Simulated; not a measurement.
**NbB2 (P6/mmm): electron–phonon coupling and resistivity**

Wanted: the electron–phonon coupling λ, α²F(ω) and the phonon-limited resistivity of NbB2 (P6/mmm), on meshes from cheap to dear.

Method: DFT PBEsol, scalar-relativistic, plane waves, PAW.

**What experiment says.**

For NbB2 (arc-melted stoichiometric polycrystal), “Evidence of unconventional superconductivity in the Ni-doped NbB2 system” (2018, arxiv:1810.09976) gives, by specific heat, Debye fit: Sommerfeld coefficient γ (normal-state electronic specific heat coefficient) 2.217 mJ/(mol K²).

## Step 1: Starting point

It takes space group P6/mmm (No. 191, hexagonal). The conventional cell has a = 3.086 Å, b = 3.086 Å, c = 3.306 Å, α = 90.00°, β = 90.00°, γ = 120.00°. Nearest to Nb lie 12 B at 2.43 Å. Nearest to B lie 3 B at 1.78 Å and 6 Nb at 2.43 Å. Farther neighbours are not listed.

## Step 2: Relaxing cell and atoms

Lattice constant and positions set the bands and the force constants, so the cell is relaxed first.

input.yaml reads:

```yaml
crystal:
  lattice:
    - [3.086, 0.0, 0.0]
    - [-1.543, 2.6725543961, 0.0]
    - [0.0, 0.0, 3.306]
  atoms:
    - { symbol: Nb, position: [0.0, 0.0, 0.0] }
    - { symbol: B, position: [0.3333333333, 0.6666666667, 0.5] }
    - { symbol: B, position: [0.6666666667, 0.3333333333, 0.5] }
kpoints:
  mp_grid: { grid: [12, 12, 10] }
hamiltonian:
  xc: pbesol
scf:
  occupations: { method: gaussian, width: 0.1 }
output:
  forces: true
  stress: true
  eigenvalues: true
relax:
  adjacent_minimum: "off"
  f_tol: 0.005
  max_steps: 80
  cell: { stress_tol: 0.05 }
```

Run with:

```
> dft run input.yaml --threads 8 --pin off --max-ram 16384MiB --backend cpu --events-out ev --progress --plain --runs-dir out
```

Numbers of over 12 decimals in the logs are rounded to 6 here.

Log:

```text
Engine: dft, aarch64-unknown-linux-gnu
Pseudopotentials: kind: paw
Pseudopotential: Nb, paw, valence charge 13, recommended cutoff 420 eV (normal), Nb.paw
Pseudopotential: B, paw, valence charge 3, recommended cutoff 420 eV (normal), B.paw
Functional definition: PBEsol
  exchange = pbesol_x
  correlation = pbesol_c
Crystal: 3 atoms, lattice volume = 27.266 Å³
Basis set: ecut = 420 eV, 551 PW (Γ), exchange–correlation on 48×48×48 points (8 copies of the dense FFT grid, shifted against one another)
Bands: 14, of which v1, the nominal top of the filled ones, is band 10 counted from 1 (9 counted from 0)
Symmetry: 24 space group operations
Space group: P6/mmm (ITA 191), of the structure as read, at distance tolerance 3.0e-5 Å
k-points: 114 of 1440
Non-local potential: Nb, projectors of the file, l = 0: 3, l = 1: 2, l = 2: 2, l = 3: 1
Non-local potential: B, projectors of the file, l = 0: 2, l = 1: 2, l = 2: 1
PAW form: soft (Blöchl's): semilocal exchange-correlation on the pseudo side does not see the compensation charge
PAW frozen core: Nb, regenerated for the run's functional, and the local potential with it (the file was generated under x = pbe(κ = 0.804, μ = 0.219515), c = pbe(β = 0.066725))
PAW frozen core: B, regenerated for the run's functional, and the local potential with it (the file was generated under x = pbe(κ = 0.804, μ = 0.219515), c = pbe(β = 0.066725))
PAW one-centre angular grid: Nb, 590 points (default); XC on 64 Gauss nodes
PAW one-centre angular grid: B, 110 points (default); XC on 64 Gauss nodes
Initial density: superposition of atomic densities (neutral atoms: chi_scale 0, normalization atom), corrected by the library's trained network
Initial wavefunctions: pseudopotential atomic-orbital guess
Functional: x = pbesol(κ = 0.804, μ = 0.123457), c = pbesol(β = 0.046)
SCF iter   1: F=—  HF=-4803.160276 eV  |F-HF|=—  |Δ(HF+E_count)|=         —  Δρ=4.44e-3  dr2=6.86e-3  ethr=1.77e-3  ⟨swp⟩=5.1  Hψ=8490  notcnv=0
preconditioner: auto → none  [metal: Δε(μ)=0.023 eV  Ē_g=9.466 eV  σ=0.100 eV  W_gap=0.13  n_scr=8 (ndim 8)  ℏωp=23.6 eV  f_vac=0.000  D(μ)=1.26/eV (n_scr^D=8)  sad-step TF]
SCF iter   2: F=—  HF=-4803.159171 eV  |F-HF|=—  |Δ(HF+E_count)|=   1.11e-3  Δρ=3.04e-3  dr2=3.91e-3  ethr=3.61e-5  ⟨swp⟩=1.1  Hψ=2568  notcnv=0
SCF iter   3: F=—  HF=-4803.158141 eV  |F-HF|=—  |Δ(HF+E_count)|=   1.03e-3  Δρ=7.28e-4  dr2=7.71e-5  ethr=2.06e-5  ⟨swp⟩=2.0  Hψ=2133  notcnv=0
SCF iter   4: F=—  HF=-4803.158115 eV  |F-HF|=—  |Δ(HF+E_count)|=   2.63e-5  Δρ=1.76e-4  dr2=3.02e-6  ethr=4.06e-7  ⟨swp⟩=2.0  Hψ=2620  notcnv=0
SCF iter   5: F=—  HF=-4803.158115 eV  |F-HF|=—  |Δ(HF+E_count)|=   2.91e-7  Δρ=2.70e-5  dr2=1.28e-7  ethr=1.59e-8  ⟨swp⟩=2.9  Hψ=2605  notcnv=0
SCF iter   6: F=-4803.158115 eV  HF=-4803.158115 eV  |F-HF|=6.79e-9  |Δ(HF+E_count)|=   5.01e-8  Δρ=8.38e-6  dr2=9.58e-9  ethr=5.26e-10  ⟨swp⟩=5.4  Hψ=5548  notcnv=0
SCF 1 converged in 6 iterations: F = -4803.158115 eV  dr2 = 9.58e-9
  greatest PAW one-centre occupation: 0.998 electrons in one spin orbital (limit 2), on the Nb atom at site 0 (counted from 0), in its partial waves of l = 0
relax step   1: F+E_penalty+E_count = -4803.15811456 eV  Δ(F+E_penalty+E_count) = +0.000e0 eV  max|allowed force component| = 1.665e-16 eV/Å  Δτ_max = 0.0000 Å  P = +0.442 GPa  Ω = 27.266 Å³  (6 SCF iters, dr2 threshold 1.00e-7 eV, accepted)
Crystal: 3 atoms, lattice volume = 27.268 Å³
Initial density: handed on by an earlier stage of this run
Initial wavefunctions: those handed on with the density
iter 1 solved again at ethr=8.50e-7 eV; its pass at ethr=3.10e-3 eV (dr2=1.62e-4 eV) is discarded
SCF iter   1: F=—  HF=-4803.158962 eV  |F-HF|=—  |Δ(HF+E_count)|=         —  Δρ=8.21e-4  dr2=2.00e-4  ethr=8.50e-7  ⟨swp⟩=2.1  Hψ=9964  notcnv=0
preconditioner: auto → none  [metal: Δε(μ)=0.005 eV  Ē_g=9.474 eV  σ=0.100 eV  W_gap=0.03  n_scr=8 (ndim 8)  ℏωp=23.6 eV  f_vac=0.000  D(μ)=1.23/eV (n_scr^D=8)]
SCF iter   2: F=—  HF=-4803.158909 eV  |F-HF|=—  |Δ(HF+E_count)|=   5.25e-5  Δρ=3.14e-4  dr2=2.73e-5  ethr=8.50e-7  ⟨swp⟩=2.5  Hψ=2319  notcnv=0
SCF iter   3: F=—  HF=-4803.158902 eV  |F-HF|=—  |Δ(HF+E_count)|=   7.15e-6  Δρ=4.50e-5  dr2=3.84e-7  ethr=1.44e-7  ⟨swp⟩=2.4  Hψ=2040  notcnv=0
iter 4 did not close the SCF: its close was put off for the readings that it lacked (scf_convergence_deferred on its scf_iter line)
SCF iter   4: F=-4803.158902 eV  HF=-4803.158902 eV  |F-HF|=1.72e-9  |Δ(HF+E_count)|=   7.42e-8  Δρ=8.94e-6  dr2=7.02e-9  ethr=2.02e-9  ⟨swp⟩=2.5  Hψ=2446  notcnv=0
iter 5 did not close the SCF: its close was put off for the readings that it lacked (scf_convergence_deferred on its scf_iter line)
SCF iter   5: F=-4803.158902 eV  HF=-4803.158902 eV  |F-HF|=1.73e-11  |Δ(HF+E_count)|=   2.09e-9  Δρ=6.93e-7  dr2=5.66e-11  ethr=3.70e-11  ⟨swp⟩=2.1  Hψ=2600  notcnv=0
SCF iter   6: F=-4803.158902 eV  HF=-4803.158902 eV  |F-HF|=2.73e-12  |Δ(HF+E_count)|=  2.73e-12  Δρ=5.80e-8  dr2=6.44e-13  ethr=1.00e-12  ⟨swp⟩=1.1  Hψ=4008  notcnv=0
SCF 2 converged in 6 iterations: F = -4803.158902 eV  dr2 = 6.44e-13
relax step   2: F+E_penalty+E_count = -4803.15890188 eV  Δ(F+E_penalty+E_count) = -7.873e-4 eV  max|allowed force component| = 4.441e-16 eV/Å  Δτ_max = 0.0000 Å  P = +0.307 GPa  Ω = 27.268 Å³  energy of the carried Pulay correction = -1.282e-5 eV  (6 SCF iters, dr2 threshold 3.00e-7 eV, accepted)
Crystal: 3 atoms, lattice volume = 27.295 Å³
iter 1 solved again at ethr=1.30e-7 eV; its pass at ethr=3.10e-3 eV (dr2=2.47e-5 eV) is discarded
SCF iter   1: F=—  HF=-4803.158899 eV  |F-HF|=—  |Δ(HF+E_count)|=         —  Δρ=2.18e-4  dr2=2.41e-5  ethr=1.30e-7  ⟨swp⟩=1.0  Hψ=8491  notcnv=0
preconditioner: auto → none  [metal: Δε(μ)=0.004 eV  Ē_g=9.468 eV  σ=0.100 eV  W_gap=0.02  n_scr=8 (ndim 8)  ℏωp=23.6 eV  f_vac=0.000  D(μ)=1.23/eV (n_scr^D=8)]
SCF iter   2: F=—  HF=-4803.158896 eV  |F-HF|=—  |Δ(HF+E_count)|=   2.55e-6  Δρ=8.70e-5  dr2=3.64e-6  ethr=1.27e-7  ⟨swp⟩=1.2  Hψ=1680  notcnv=0
iter 3 did not close the SCF: its close was put off for the readings that it lacked (scf_convergence_deferred on its scf_iter line)
SCF iter   3: F=-4803.158895 eV  HF=-4803.158895 eV  |F-HF|=8.89e-9  |Δ(HF+E_count)|=   1.01e-6  Δρ=9.06e-6  dr2=1.73e-8  ethr=1.92e-8  ⟨swp⟩=2.1  Hψ=2044  notcnv=0
iter 4 did not close the SCF: its close was put off for the readings that it lacked (scf_convergence_deferred on its scf_iter line)
SCF iter   4: F=-4803.158895 eV  HF=-4803.158895 eV  |F-HF|=4.27e-11  |Δ(HF+E_count)|=   2.39e-9  Δρ=2.20e-6  dr2=5.75e-10  ethr=9.08e-11  ⟨swp⟩=2.3  Hψ=2325  notcnv=0
iter 5 did not close the SCF: its close was put off for the readings that it lacked (scf_convergence_deferred on its scf_iter line)
SCF iter   5: F=-4803.158895 eV  HF=-4803.158895 eV  |F-HF|=8.19e-12  |Δ(HF+E_count)|=  5.37e-11  Δρ=3.08e-7  dr2=1.50e-11  ethr=3.03e-12  ⟨swp⟩=2.7  Hψ=2681  notcnv=0
SCF iter   6: F=-4803.158895 eV  HF=-4803.158895 eV  |F-HF|=9.09e-13  |Δ(HF+E_count)|=    0.00e0  Δρ=5.15e-8  dr2=1.70e-13  ethr=1.00e-12  ⟨swp⟩=1.0  Hψ=3668  notcnv=0
SCF 3 converged in 6 iterations: F = -4803.158895 eV  dr2 = 1.70e-13
relax step   3: F+E_penalty+E_count = -4803.15889524 eV  Δ(F+E_penalty+E_count) = +6.645e-6 eV  max|allowed force component| = 1.049e-16 eV/Å  Δτ_max = 0.0000 Å  P = +0.001 GPa  Ω = 27.295 Å³  energy of the carried Pulay correction = -4.602e-5 eV  (6 SCF iters, dr2 threshold 2.70e-7 eV, accepted)
Initial wavefunctions: pseudopotential atomic-orbital guess (no wavefunctions were taken with the density)
iter 1 solved again at ethr=4.09e-8 eV; its pass at ethr=3.10e-3 eV (dr2=7.77e-6 eV) is discarded
SCF iter   1: F=—  HF=-4803.158938 eV  |F-HF|=—  |Δ(HF+E_count)|=         —  Δρ=1.33e-5  dr2=4.72e-9  ethr=4.09e-8  ⟨swp⟩=2.9  Hψ=12594  notcnv=0
preconditioner: auto → none  [metal: Δε(μ)=0.005 eV  Ē_g=9.470 eV  σ=0.100 eV  W_gap=0.03  n_scr=8 (ndim 8)  ℏωp=23.6 eV  f_vac=0.000  D(μ)=1.23/eV (n_scr^D=8)]
SCF iter   2: F=—  HF=-4803.158940 eV  |F-HF|=—  |Δ(HF+E_count)|=   1.44e-6  Δρ=6.66e-6  dr2=1.19e-9  ethr=2.49e-11  ⟨swp⟩=2.1  Hψ=2578  notcnv=0
SCF iter   3: F=—  HF=-4803.158940 eV  |F-HF|=—  |Δ(HF+E_count)|=   2.79e-9  Δρ=4.21e-7  dr2=5.34e-11  ethr=6.29e-12  ⟨swp⟩=2.0  Hψ=2260  notcnv=0
iter 4 did not close the SCF: its close was put off for the readings that it lacked (scf_convergence_deferred on its scf_iter line)
SCF iter   4: F=-4803.158940 eV  HF=-4803.158940 eV  |F-HF|=3.64e-12  |Δ(HF+E_count)|=  1.18e-11  Δρ=1.07e-7  dr2=3.30e-12  ethr=1.00e-12  ⟨swp⟩=1.0  Hψ=1596  notcnv=0
iter 5 did not close the SCF: its close was put off for the readings that it lacked (scf_convergence_deferred on its scf_iter line)
SCF iter   5: F=-4803.158940 eV  HF=-4803.158940 eV  |F-HF|=9.09e-13  |Δ(HF+E_count)|=  9.09e-13  Δρ=2.95e-8  dr2=2.66e-13  ethr=1.00e-12  ⟨swp⟩=1.0  Hψ=1596  notcnv=0
iter 6 did not close the SCF: its close was put off for the readings that it lacked (scf_convergence_deferred on its scf_iter line)
SCF iter   6: F=-4803.158940 eV  HF=-4803.158940 eV  |F-HF|=9.09e-13  |Δ(HF+E_count)|=    0.00e0  Δρ=5.28e-9  dr2=8.29e-15  ethr=1.00e-12  ⟨swp⟩=1.0  Hψ=1596  notcnv=0
iter 7 did not close the SCF: its close was put off for the readings that it lacked (scf_convergence_deferred on its scf_iter line)
SCF iter   7: F=-4803.158940 eV  HF=-4803.158940 eV  |F-HF|=9.09e-13  |Δ(HF+E_count)|=  9.09e-13  Δρ=2.53e-9  dr2=2.29e-15  ethr=1.00e-12  ⟨swp⟩=1.0  Hψ=1596  notcnv=0
SCF iter   8: F=-4803.158940 eV  HF=-4803.158940 eV  |F-HF|=9.09e-13  |Δ(HF+E_count)|=  9.09e-13  Δρ=1.03e-10  dr2=1.55e-18  ethr=1.00e-12  ⟨swp⟩=2.0  Hψ=4104  notcnv=0
SCF 4 converged in 8 iterations: F = -4803.158940 eV  dr2 = 1.55e-18
relax step   4: F+E_penalty+E_count = -4803.15893991 eV  Δ(F+E_penalty+E_count) = -4.467e-5 eV  max|allowed force component| = 1.480e-16 eV/Å  Δτ_max = 0.0000 Å  P = +0.002 GPa  Ω = 27.295 Å³  stress off target by 7.79e-3 GPa  SCF on the basis re-selected at this cell (its energy is not comparable with the rows above)  (8 SCF iters)
basis re-selected at this cell: Δ(F+E_penalty+E_count) = -4.467e-5 eV, ΔP = +0.001 GPa vs the last step (what re-selecting the basis moved, of the pressure what is left beyond the Pulay correction that the steps carried, after the strain that the cell walked since its last selection, with what the two solves' SCF thresholds leave and, on support functions, any second-order correction that the steps lacked; it is no m [...]
SCF converged after 8 iterations
Free energy (F): -4803.158940 eV
Harris-Foulkes:  -4803.158940 eV  (|F-HF|=9.09e-13)
Internal energy: -4803.152811 eV  (E = F + TS)
E sigma→0 (E₀):  -4803.155876 eV
Entropy (-TS):   -0.006128 eV (-2.043 meV/atom)
Fermi energy:    18.665954 eV
--- Per-component energies (eV) ---
  E_band       = -15.445805
  E_kinetic    = 498.618522
  E_local      = -700.916034  (includes V_loc(G=0)·N_el)
  E_nonlocal   = 142.383312
  E_hartree    = 225.656394
  E_xc         = -241.731647
  E_vxc        = -293.049754  (∫ρ·V_xc dr)
  E_paw        = -3168.499643  (= ΣΔE_a)
  E_vpaw       = -113.794641  (= ΣTr[D̂ρ^β])
  E_aug_tail   = 0.000004  (compensation charges beyond the density's cutoff)
  E_ewald      = -1558.881849
  E_core_change = 0.218131  (= ΣΔE_core)
  E_smearing   = -0.006128  (= −TS)
  E_closure    = 0.000000  (closes the sum)
  Σ components = -4803.158940   (vs F -4803.158940, Δ=0.00e0)
--- Forces (eV/Å), atoms counted from 1 ---
  atom   1  Nb    -0.00000000     0.00000000     0.00000000
  atom   2  B      0.00000000     0.00000000     0.00000000
  atom   3  B      0.00000000    -0.00000000     0.00000000
  max |Σ_I F_I| component: 5.55e-17 eV/Å
--- Stress (GPa, compression-positive) ---
        0.006425      -0.000000       0.000000
        0.000000       0.006425       0.000000
        0.000000       0.000000      -0.007795
  P = ⅓ Tr σ = 0.0017 GPa (0.017 kbar)
--- Band table (eV; the first three rows and the last of 114) ---
  k-point 0: bands = [... 6 lower, 14.2461, 14.2891, 15.5338, 19.9210, 19.9210, 21.8664, 21.8664, 22.9171]
  k-point 1: bands = [... 6 lower, 14.3605, 14.3605, 16.0725, 19.3058, 19.3058, 21.5043, 21.5043, 22.9745]
  k-point 2: bands = [... 6 lower, 14.7009, 14.7009, 16.9918, 18.3123, 18.3123, 20.5874, 20.5874, 22.9440]
  k-point 113: bands = [... 6 lower, 12.4643, 14.2828, 14.2828, 20.9366, 23.3760, 23.3760, 23.7998, 23.7998]
--- Relaxed structure (3 steps of the walk, 3 accepted, 1 SCFs on fresh bases) ---
  F+E_penalty+E_count = -4803.15893991 eV   max|allowed force component| = 1.480e-16 eV/Å   (the final SCF, on the basis selected at the relaxed cell)
  cell:  # Å, volume = 27.2955 Å³
    - [3.093927, 0.0, 0.0]
    - [-1.546963, 2.679419, 0]
    - [0.0, 0, 3.292607]
  atoms:
    - { symbol: Nb, position: [0, 0, 0] }
    - { symbol: B, position: [0.333333, 0.666667, 0.5] }
    - { symbol: B, position: [0.666667, 0.333333, 0.5] }
```

It took 2.6 s on 8 threads of Arm Neoverse V1, shared host; peak memory 0.38 GiB.

The steps of the relaxation:

| step | energy less that of the first step (eV) | largest force component (eV/Å) | pressure (GPa) | volume (Å³) |
| --- | --- | --- | --- | --- |
| 1 | 0.0000 | 0.0000 | 0.44 | 27.27 |
| 2 | -0.0008 | 0.0000 | 0.31 | 27.27 |
| 3 | -0.0008 | 0.0000 | 0.00 | 27.30 |
| 4* | -0.0008 | 0.0000 | 0.00 | 27.30 |

Relaxation steps marked * repeat the geometry before them on a plane-wave basis chosen anew for their cell, so energy and pressure can jump there.

The run keeps the 24 symmetry operations that it works with, so distortions that break them were not tested.

| conventional cell, symmetrised | before | after | change |
| --- | --- | --- | --- |
| a (Å) | 3.086 | 3.094 | +0.3 % |
| b (Å) | 3.086 | 3.094 | +0.3 % |
| c (Å) | 3.306 | 3.293 | -0.4 % |
| volume (Å³/atom) | 9.09 | 9.10 | +0.1 % |

Final coordinates:

```xyz
3
Lattice="3.0939 0.0000 0.0000 -1.5470 2.6794 0.0000 0.0000 0.0000 3.2926" Properties=species:S:1:pos:R:3 pbc="T T T"
Nb    0.0000    0.0000    0.0000
B     0.0000    1.7863    1.6463
B     1.5470    0.8931    1.6463
```

Numbers from this step:

```
pressure          : 0.001685 GPa
volume per atom   : 9.098 Å³
metallic on mesh  : yes
gap on the k-mesh : 0 eV
```

The largest force is now zero by symmetry and the largest stress component 0.0078 GPa.

## Step 3: Tight relaxation

No force is left; the cell is relaxed once more with another smearing and tight thresholds.

input.yaml reads:

```yaml
crystal:
  lattice:
    - [3.093926626, 0.0, 0.0]
    - [-1.546963313, 2.6794190555, 0.0]
    - [0.0, 0.0, 3.2926070874]
  atoms:
    - { symbol: Nb, position: [0.0, 0.0, 0.0] }
    - { symbol: B, position: [0.3333333333, 0.6666666667, 0.5] }
    - { symbol: B, position: [0.6666666667, 0.3333333333, 0.5] }
kpoints:
  mp_grid: { grid: [12, 12, 8] }
hamiltonian:
  xc: pbesol
scf:
  occupations: { method: methfessel_paxton, width: 0.2 }
output:
  forces: true
  stress: true
  eigenvalues: true
relax:
  adjacent_minimum: "off"
  f_tol: 0.001
  max_steps: 60
  cell: { stress_tol: 0.01 }
```

Log:

```text
[the first part of the log is left out]
  E_paw        = -3168.494155  (= ΣΔE_a)
  E_vpaw       = -113.787247  (= ΣTr[D̂ρ^β])
  E_aug_tail   = 0.000004  (compensation charges beyond the density's cutoff)
  E_ewald      = -1558.965083
  E_core_change = 0.218131  (= ΣΔE_core)
  E_smearing   = -0.000716  (= −TS)
  E_closure    = 0.000000  (closes the sum)
  Σ components = -4803.155917   (vs F -4803.155917, Δ=0.00e0)
[...]
--- Stress (GPa, compression-positive) ---
        0.006465       0.000000       0.000000
       -0.000000       0.006465       0.000000
        0.000000       0.000000       0.008368
  P = ⅓ Tr σ = 0.0071 GPa (0.071 kbar)
--- Band table (eV; the first three rows and the last of 95) ---
[...]
--- Relaxed structure (3 steps of the walk, 3 accepted, 1 SCFs on fresh bases) ---
[...]
cell:  # Å, volume = 27.2908 Å³
    - [3.092408, 0.0, 0.0]
    - [-1.546204, 2.678104, 0.0]
    - [0.0, 0.0, 3.295278]
  atoms:
    - { symbol: Nb, position: [0, 0, 0.0] }
    - { symbol: B, position: [0.333333, 0.666667, 0.5] }
    - { symbol: B, position: [0.666667, 0.333333, 0.5] }
```

It took 1.6 s on 8 threads; peak memory 0.36 GiB.

Little changed from the start: no atom moved by 0.005 Å and no cell edge by 0.1 %.

This step gave:

| Item | Value |
| --- | --- |
| pressure | 0.007100 GPa |
| volume per atom | 9.097 Å³ |

The largest force is now zero by symmetry and the largest stress component 0.0084 GPa, small enough for phonons.

(Part 1 of 3 ends here.)

[Logs are printed without paths, hosts, clocks, repeated set-up lines and the standing remarks that a program may print on its own settings, such as how far it seeks lower states.]

[Hosts, paths, dates, database ids (printed as entryN), source tags and the programs' standing remarks are cut or masked in the printed files.]
